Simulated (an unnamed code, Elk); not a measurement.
**Polarisability and absorbance of two-dimensional ZnBr2 (model structure)**

A sheet has no bulk dielectric constant, so the results for ZnBr2 (model structure) are given per area. The cell was made here by substitution or stacking, whether or not such a phase is known. The cell is first relaxed with the unnamed code.

Method: DFT, PBE, all-electron APW+lo, Dirac cores, scalar-relativistic bands, independent-particle optical response without local fields, in Elk 11.2.3 (patched build).

## Step 1: Starting point

The cell holds 3 atoms: 2 Br and 1 Zn. Cell: a = 3.718 Å, b = 3.718 Å, c = 29.575 Å, α = 90.0°, β = 90.0°, γ = 60.0°. All Mn replaced by Zn in a single layer of MnBr2. Vacuum lies along c. The height across the vacuum is the one that the program set for its solve, not the one typed.

## Step 2: Relaxation

The structure was built or cut out here, so it is relaxed before any spectrum is computed.

This step: DFT, PBE, plane-wave PAW, default files, scalar-relativistic, relaxation (unnamed code).

The input, input.yaml:

```yaml
crystal:
  lattice:
    - [3.7180892369, 5.8e-09, 0.0]
    - [1.8590446134, 3.2199597356, 0.0]
    - [0.0, 0.0, 19.00877751]
  atoms:
    - { symbol: Br, position: [0.6666666667, 0.6666666667, 0.42405312] }
    - { symbol: Br, position: [0.3333333333, 0.3333333333, 0.57594688] }
    - { symbol: Zn, position: [0.0, 0.0, 0.5] }
  periodic: [true, true, false]
kpoints:
  mp_grid: { grid: [7, 7, 1] }
scf:
  occupations: { method: fermi_dirac, width: 0.05 }
hamiltonian:
  xc: pbe
output:
  forces: true
  stress: true
relax:
  f_tol: 0.02
  max_steps: 50
  cell: {}
```

Launch:

```console
dft run input.yaml --threads 4 --pin off --max-ram 8192MiB --backend cpu --events-out ev --progress --plain --runs-dir out
```

Numbers of over 12 decimals in the logs are rounded to 6 here.

What it wrote:

```text
Warning: crystal.periodic: the lattice vector that does not repeat stood 0.000° off the slab's normal, 19.009 Å along it as the deck builds it. The run solves the slab on a vector along the normal, 29.575 Å long, with every atom where it was (on the deck's vector they left 16.12 Å outside them, and the widest stretch free of ions among them is 1.44 Å). A fractional position that the run reports is one of the run's ce [...]
crystal.periodic: the lattice vector that does not repeat stood 0.000° off the slab's normal, 19.009 Å along it as the deck builds it. The run solves the slab on a vector along the normal, 29.575 Å long, with every atom where it was (on the deck's vector they left 16.12 Å outside them, and the widest stretch free of ions among them is 1.44 Å). A fractional position that the run reports is one of the run's cell, which [...]
Engine: dft, aarch64-unknown-linux-gnu
Pseudopotentials: kind: paw
Pseudopotential: Br, paw, valence charge 7, recommended cutoff 420 eV (normal), Br.paw
Pseudopotential: Zn, paw, valence charge 12, recommended cutoff 420 eV (normal), Zn.paw
Functional definition: PBE
  parameter kappa = 0.804
  parameter beta = 0.066725
  exchange = pbe_x(kappa = kappa, mu = beta*pi^2/3)
  correlation = pbe_c(beta = beta)
Crystal: 3 atoms, lattice volume = 354.070 Å³
Basis set: ecut = 420 eV, 6927 PW (Γ), exchange–correlation on 50×50×400 points (8 copies of the dense FFT grid, shifted against one another)
Bands: 17, of which v1, the nominal top of the filled ones, is band 13 counted from 1 (12 counted from 0)
Symmetry: 12 space group operations
Space group: P-3m1 (ITA 164), of the structure as read, at distance tolerance 7.1e-5 Å
k-points: 8 of 49
Non-local potential: Br, projectors of the file, l = 0: 2, l = 1: 2, l = 2: 2
Non-local potential: Zn, projectors of the file, l = 0: 2, l = 1: 2, l = 2: 3, l = 3: 1
PAW form: soft (Blöchl's): semilocal exchange-correlation on the pseudo side does not see the compensation charge
PAW one-centre angular grid: Br, 110 points (default); XC on 64 Gauss nodes
PAW one-centre angular grid: Zn, 590 points (default); XC on 64 Gauss nodes
Initial density: superposition of atomic densities (neutral atoms: chi_scale 0, normalization atom), corrected by the library's trained network
Initial wavefunctions: pseudopotential atomic-orbital guess
Functional: x = pbe(κ = 0.804, μ = 0.219515), c = pbe(β = 0.066725)
SCF iter   1: F=—  HF=-8887.793438 eV  |F-HF|=—  |Δ(HF+E_count)|=         —  Δρ=5.54e-4  dr2=1.63e-3  ethr=1.77e-3  ⟨swp⟩=15.6  Hψ=1388  notcnv=0
preconditioner: auto → none  [insulator: Δε(μ)=3.706 eV  Ē_g=11.674 eV  σ=0.050 eV  W_gap=1.00  n_scr=16 (ndim 8)  ℏωp=10.1 eV  f_vac=0.770  D(μ)=0.00/eV (n_scr^D=0)  ε∞_Penn≈1.7]
SCF iter   2: F=—  HF=-8887.796557 eV  |F-HF|=—  |Δ(HF+E_count)|=   3.12e-3  Δρ=4.05e-4  dr2=1.87e-3  ethr=6.29e-6  ⟨swp⟩=3.5  Hψ=475  notcnv=0
SCF iter   3: F=—  HF=-8887.796211 eV  |F-HF|=—  |Δ(HF+E_count)|=   3.46e-4  Δρ=1.80e-4  dr2=8.68e-5  ethr=6.29e-6  ⟨swp⟩=2.5  Hψ=217  notcnv=0
SCF iter   4: F=—  HF=-8887.796466 eV  |F-HF|=—  |Δ(HF+E_count)|=   2.56e-4  Δρ=7.17e-5  dr2=5.45e-5  ethr=3.34e-7  ⟨swp⟩=3.4  Hψ=364  notcnv=0
SCF iter   5: F=—  HF=-8887.796453 eV  |F-HF|=—  |Δ(HF+E_count)|=   1.37e-5  Δρ=3.23e-5  dr2=5.04e-6  ethr=2.09e-7  ⟨swp⟩=2.8  Hψ=249  notcnv=0
SCF iter   6: F=—  HF=-8887.796452 eV  |F-HF|=—  |Δ(HF+E_count)|=   9.29e-7  Δρ=7.77e-6  dr2=5.35e-7  ethr=1.94e-8  ⟨swp⟩=3.0  Hψ=290  notcnv=0
SCF iter   7: F=-8887.796452 eV  HF=-8887.796452 eV  |F-HF|=5.63e-8  |Δ(HF+E_count)|=   1.65e-7  Δρ=3.40e-6  dr2=8.93e-8  ethr=3.85e-10  ⟨swp⟩=4.9  Hψ=790  notcnv=0
SCF 1 converged in 7 iterations: F = -8887.796452 eV  dr2 = 8.93e-8
  greatest PAW one-centre occupation: 0.990 electrons in one spin orbital (limit 2), on the Zn atom at site 2 (counted from 0), in its partial waves of l = 2
relax step   1: F+E_penalty+E_count = -8887.79645192 eV  Δ(F+E_penalty+E_count) = +0.000e0 eV  max|allowed force component| = 5.005e-1 eV/Å  Δτ_max = 0.0000 Å  P = +2.147 N/m  Ω = 354.070 Å³  fix = [c, alpha, beta]  reactions: c +0.000 N/m  (7 SCF iters, dr2 threshold 1.00e-7 eV, accepted)
Crystal: 3 atoms, lattice volume = 358.962 Å³
Basis set: ecut = 420 eV, 7047 PW (Γ), exchange–correlation on 50×50×400 points (8 copies of the dense FFT grid, shifted against one another)
Initial density: handed on by an earlier stage of this run
Initial wavefunctions: those handed on with the density
iter 1 solved again at ethr=5.24e-5 eV; its pass at ethr=3.10e-3 eV (dr2=1.36e-2 eV) is discarded
SCF iter   1: F=—  HF=-8887.834860 eV  |F-HF|=—  |Δ(HF+E_count)|=         —  Δρ=1.44e-3  dr2=1.20e-2  ethr=5.24e-5  ⟨swp⟩=2.5  Hψ=1154  notcnv=0
preconditioner: auto → none  [insulator: Δε(μ)=3.478 eV  Ē_g=11.397 eV  σ=0.050 eV  W_gap=1.00  n_scr=16 (ndim 8)  ℏωp=10.0 eV  f_vac=0.763  D(μ)=0.00/eV (n_scr^D=0)  ε∞_Penn≈1.8]
SCF iter   2: F=—  HF=-8887.832647 eV  |F-HF|=—  |Δ(HF+E_count)|=   2.21e-3  Δρ=7.11e-4  dr2=3.57e-3  ethr=4.62e-5  ⟨swp⟩=2.5  Hψ=229  notcnv=0
SCF iter   3: F=—  HF=-8887.831904 eV  |F-HF|=—  |Δ(HF+E_count)|=   7.43e-4  Δρ=3.68e-4  dr2=5.18e-4  ethr=1.37e-5  ⟨swp⟩=2.1  Hψ=212  notcnv=0
SCF iter   4: F=—  HF=-8887.831882 eV  |F-HF|=—  |Δ(HF+E_count)|=   2.22e-5  Δρ=1.33e-4  dr2=5.88e-5  ethr=1.99e-6  ⟨swp⟩=2.6  Hψ=218  notcnv=0
SCF iter   5: F=—  HF=-8887.831862 eV  |F-HF|=—  |Δ(HF+E_count)|=   1.98e-5  Δρ=3.35e-5  dr2=3.59e-6  ethr=2.26e-7  ⟨swp⟩=2.4  Hψ=211  notcnv=0
SCF iter   6: F=-8887.831862 eV  HF=-8887.831862 eV  |F-HF|=4.74e-8  |Δ(HF+E_count)|=   4.17e-7  Δρ=4.13e-6  dr2=7.12e-8  ethr=1.15e-9  ⟨swp⟩=5.8  Hψ=869  notcnv=0
SCF 2 converged in 6 iterations: F = -8887.831862 eV  dr2 = 7.12e-8
  greatest PAW one-centre occupation: 0.989 electrons in one spin orbital (limit 2), on the Zn atom at site 2 (counted from 0), in its partial waves of l = 2
relax step   2: F+E_penalty+E_count = -8887.83186200 eV  Δ(F+E_penalty+E_count) = -3.541e-2 eV  max|allowed force component| = 2.263e-1 eV/Å  Δτ_max = 0.0945 Å  P = +0.387 N/m  Ω = 358.962 Å³  energy of the carried Pulay correction = -2.996e-4 eV  fix = [c, alpha, beta]  reactions: c +0.000 N/m  (6 SCF iters, dr2 threshold 3.00e-7 eV, accepted)
Crystal: 3 atoms, lattice volume = 364.745 Å³
Basis set: ecut = 420 eV, 7155 PW (Γ), exchange–correlation on 50×50×400 points (8 copies of the dense FFT grid, shifted against one another)
iter 1 solved again at ethr=7.47e-6 eV; its pass at ethr=3.10e-3 eV (dr2=1.94e-3 eV) is discarded
SCF iter   1: F=—  HF=-8887.846879 eV  |F-HF|=—  |Δ(HF+E_count)|=         —  Δρ=6.76e-4  dr2=2.21e-3  ethr=7.47e-6  ⟨swp⟩=3.9  Hψ=1205  notcnv=0
preconditioner: auto → none  [insulator: Δε(μ)=3.517 eV  Ē_g=11.460 eV  σ=0.050 eV  W_gap=1.00  n_scr=16 (ndim 8)  ℏωp=9.9 eV  f_vac=0.767  D(μ)=0.00/eV (n_scr^D=0)  ε∞_Penn≈1.7]
SCF iter   2: F=—  HF=-8887.846356 eV  |F-HF|=—  |Δ(HF+E_count)|=   5.23e-4  Δρ=2.91e-4  dr2=4.89e-4  ethr=7.47e-6  ⟨swp⟩=2.0  Hψ=186  notcnv=0
SCF iter   3: F=—  HF=-8887.846270 eV  |F-HF|=—  |Δ(HF+E_count)|=   8.55e-5  Δρ=1.49e-4  dr2=1.48e-4  ethr=1.88e-6  ⟨swp⟩=3.8  Hψ=282  notcnv=0
SCF iter   4: F=—  HF=-8887.846221 eV  |F-HF|=—  |Δ(HF+E_count)|=   4.96e-5  Δρ=5.63e-5  dr2=6.50e-6  ethr=5.67e-7  ⟨swp⟩=2.0  Hψ=224  notcnv=0
SCF iter   5: F=—  HF=-8887.846219 eV  |F-HF|=—  |Δ(HF+E_count)|=   1.86e-6  Δρ=2.42e-5  dr2=1.07e-6  ethr=2.50e-8  ⟨swp⟩=3.1  Hψ=284  notcnv=0
SCF iter   6: F=-8887.846219 eV  HF=-8887.846219 eV  |F-HF|=1.04e-8  |Δ(HF+E_count)|=   6.67e-8  Δρ=4.40e-6  dr2=3.80e-8  ethr=1.15e-9  ⟨swp⟩=6.8  Hψ=684  notcnv=0
SCF 3 converged in 6 iterations: F = -8887.846219 eV  dr2 = 3.80e-8
relax step   3: F+E_penalty+E_count = -8887.84621887 eV  Δ(F+E_penalty+E_count) = -1.436e-2 eV  max|allowed force component| = 3.092e-2 eV/Å  Δτ_max = 0.0413 Å  P = +0.286 N/m  Ω = 364.745 Å³  energy of the carried Pulay correction = -6.486e-4 eV  fix = [c, alpha, beta]  reactions: c +0.000 N/m  (6 SCF iters, dr2 threshold 3.00e-7 eV, accepted)
[...]
relax step   4: F+E_penalty+E_count = -8887.84776923 eV  Δ(F+E_penalty+E_count) = -1.550e-3 eV  max|allowed force component| = 1.003e-2 eV/Å  Δτ_max = 0.0135 Å  P = +0.084 N/m  Ω = 368.601 Å³  energy of the carried Pulay correction = -8.782e-4 eV  fix = [c, alpha, beta]  reactions: c +0.000 N/m  (5 SCF iters, dr2 threshold 1.23e-7 eV, accepted)
[...]
relax step   5: F+E_penalty+E_count = -8887.84780107 eV  Δ(F+E_penalty+E_count) = -3.185e-5 eV  max|allowed force component| = 6.421e-4 eV/Å  Δτ_max = 0.0000 Å  P = +0.007 N/m  Ω = 369.459 Å³  energy of the carried Pulay correction = -9.289e-4 eV  fix = [c, alpha, beta]  reactions: c +0.000 N/m  (5 SCF iters, dr2 threshold 1.06e-8 eV, accepted)
Basis set: ecut = 420 eV, 7263 PW (Γ), exchange–correlation on 54×54×400 points (8 copies of the dense FFT grid, shifted against one another)
Initial wavefunctions: pseudopotential atomic-orbital guess (no wavefunctions were taken with the density)
iter 1 solved again at ethr=3.63e-6 eV; its pass at ethr=3.10e-3 eV (dr2=9.45e-4 eV) is discarded
SCF iter   1: F=—  HF=-8887.844914 eV  |F-HF|=—  |Δ(HF+E_count)|=         —  Δρ=1.42e-4  dr2=2.01e-6  ethr=3.63e-6  ⟨swp⟩=4.5  Hψ=1808  notcnv=0
eigensolver tolerance schedule: the retry pair's looser diagonalisation over-reported the residual by 470.15 of it (diagonalisation noise at 1.23 of the residual, at the tolerance the schedule requests for it); recorded, not acted on — ethr = c·dr2/N_el stays at c = 1.0e-1
preconditioner: auto → none  [insulator: Δε(μ)=3.512 eV  Ē_g=11.436 eV  σ=0.050 eV  W_gap=1.00  n_scr=16 (ndim 8)  ℏωp=9.9 eV  f_vac=0.767  D(μ)=0.00/eV (n_scr^D=0)  ε∞_Penn≈1.7]
SCF iter   2: F=—  HF=-8887.847365 eV  |F-HF|=—  |Δ(HF+E_count)|=   2.45e-3  Δρ=7.67e-5  dr2=2.13e-6  ethr=7.71e-9  ⟨swp⟩=4.1  Hψ=412  notcnv=0
SCF iter   3: F=—  HF=-8887.848320 eV  |F-HF|=—  |Δ(HF+E_count)|=   9.55e-4  Δρ=2.85e-5  dr2=3.48e-7  ethr=7.71e-9  ⟨swp⟩=2.1  Hψ=237  notcnv=0
SCF iter   4: F=—  HF=-8887.848603 eV  |F-HF|=—  |Δ(HF+E_count)|=   2.83e-4  Δρ=4.21e-6  dr2=5.12e-8  ethr=1.34e-9  ⟨swp⟩=2.9  Hψ=294  notcnv=0
SCF iter   5: F=—  HF=-8887.848613 eV  |F-HF|=—  |Δ(HF+E_count)|=   9.69e-6  Δρ=1.92e-6  dr2=1.63e-9  ethr=1.97e-10  ⟨swp⟩=3.1  Hψ=254  notcnv=0
SCF iter   6: F=—  HF=-8887.848618 eV  |F-HF|=—  |Δ(HF+E_count)|=   4.91e-6  Δρ=5.01e-7  dr2=1.33e-10  ethr=6.28e-12  ⟨swp⟩=2.6  Hψ=249  notcnv=0
SCF iter   7: F=-8887.848619 eV  HF=-8887.848619 eV  |F-HF|=7.89e-8  |Δ(HF+E_count)|=   7.70e-7  Δρ=9.98e-8  dr2=8.77e-12  ethr=1.00e-12  ⟨swp⟩=7.4  Hψ=1051  notcnv=0
SCF 6 converged in 7 iterations: F = -8887.848619 eV  dr2 = 8.77e-12
relax step   6: F+E_penalty+E_count = -8887.84861863 eV  Δ(F+E_penalty+E_count) = -8.176e-4 eV  max|allowed force component| = 1.031e-3 eV/Å  Δτ_max = 0.0000 Å  P = +0.000 N/m  Ω = 369.459 Å³  fix = [c, alpha, beta]  reactions: c +0.000 N/m  stress off target by 4.26e-4 N/m on what of the cell is left free  SCF on the basis re-selected at this cell (its energy is not comparable with the rows above)  (7 SCF iters)
basis re-selected at this cell: Δ(F+E_penalty+E_count) = -8.176e-4 eV, ΔP = -0.006 N/m vs the last step (what re-selecting the basis moved, of the pressure what is left beyond the Pulay correction that the steps carried, after the strain that the cell walked since its last selection, with what the two solves' SCF thresholds leave and, on support functions, any second-order correction that the steps lacked; it is no measure of the basis error at this ecutwfc). The dense FFT grid was sized anew with the basis: this SCF ran on 27×27×200 points, the steps before it on 25×25×200, so part of this shift can come from that change (see relax.cell in the input reference). [rest of the remark cut]
SCF converged after 7 iterations
Free energy (F): -8887.848619 eV
Harris-Foulkes:  -8887.848619 eV  (|F-HF|=7.89e-8)
Internal energy: -8887.848619 eV  (E = F + TS)
E sigma→0 (E₀):  -8887.848619 eV
Fermi energy:    -5.295621 eV
--- Per-component energies (eV) ---
  E_band       = -310.096691
  E_kinetic    = 396.107689
  E_local      = -31739.137343  (includes V_loc(G=0)·N_el)
  E_nonlocal   = 759.257061
  E_hartree    = 15479.069736
  E_xc         = -663.772948
  E_vxc        = -256.073966  (∫ρ·V_xc dr)
  E_paw        = -6326.061643  (= ΣΔE_a)
  E_vpaw       = -428.389264  (= ΣTr[D̂ρ^β])
  E_aug_tail   = -0.000355  (compensation charges beyond the density's cutoff)
  E_ewald      = 13206.689184
  E_smearing   = -0.000000  (= −TS)
  E_closure    = 0.000000  (closes the sum)
  Σ components = -8887.848619   (vs F -8887.848619, Δ=0.00e0)
--- Forces (eV/Å), atoms counted from 1 ---
  atom   1  Br     0.00000000    -0.00000000     0.00103096
  atom   2  Br    -0.00000000     0.00000000    -0.00103096
  atom   3  Zn     0.00000000     0.00000000     0.00000000
  max |Σ_I F_I| component: 9.25e-18 eV/Å
--- 2D stress c σ (N/m, compression-positive) ---
        0.000426      -0.000000       0.000000
        0.000000       0.000426      -0.000000
        0.000000      -0.000000       0.000000
  P = ½ c Tr σ = 0.0004 N/m
--- Relaxed structure (5 steps of the walk, 5 accepted, 1 SCFs on fresh bases) ---
  F+E_penalty+E_count = -8887.84861863 eV   max|allowed force component| = 1.031e-3 eV/Å   (the final SCF, on the basis selected at the relaxed cell)
  cell:  # Å, volume = 369.4587 Å³
    - [3.798026, 5.94065146347995e-9, 0]
    - [1.899013, 3.289187, 0]
    - [0, 0, 29.574629]
  atoms:
    - { symbol: Br, position: [0.666667, 0.666667, 0.271209] }
    - { symbol: Br, position: [0.333333, 0.333333, 0.371530] }
    - { symbol: Zn, position: [0, 0, 0.321370] }
```

Wall time 4.8 s (4 threads of Arm Neoverse V2, shared host); peak memory 0.58 GiB; 17 s of CPU time.

With the open boundary the program solves in a cell lengthened to 29.6 Å along the normal; volumes below are of that cell.

Relaxation path:

```
step  energy less that of the first step (eV)  largest force component (eV/Å)  volume (Å³)
   1                                   0.0000                          0.5005       354.07
   2                                  -0.0354                          0.2263       358.96
   3                                  -0.0498                          0.0309       364.75
   4                                  -0.0513                          0.0100       368.60
   5                                  -0.0513                          0.0006       369.46
  6*                                  -0.0522                          0.0010       369.46
```

Relaxation steps marked * repeat the geometry before them on a plane-wave basis chosen anew for their cell, so energy and pressure can jump there.

The run keeps the 12 symmetry operations that it works with, so distortions that break them were not tested.

```
cell as run  before  after  change
      a (Å)   3.718  3.798  +2.1 %
      b (Å)   3.718  3.798  +2.1 %
```

The atoms that moved most (Å, along periodic axes as changes of fractional coordinates times the final cell, across vacuum about the mean position):

```
atom     dx     dy      dz  length
 Br2  0.000  0.000   0.040   0.040
 Br1  0.000  0.000  -0.040   0.040
```

The relaxed structure:

```
Br Zn
1.0
     3.79803    0.00000    0.00000
     1.89901    3.28919    0.00000
     0.00000    0.00000   29.57463
Br Zn
2 1
Direct
  0.66667 0.66667 0.27121
  0.33333 0.33333 0.37153
  0.00000 0.00000 0.32137
```

The relaxation ends with a largest force component of 0.0010 eV/Å.

(Continued in part 2 of 2.)

[Machine, clock and banner lines and Python warnings are left out of the logs.]

[Logs are printed without paths, hosts, clocks, repeated set-up lines and the standing remarks that a program may print on its own settings, such as how far it seeks lower states.]

[Hosts, paths, dates, database ids (printed as entryN), source tags and the programs' standing remarks are cut or masked in the printed files.]
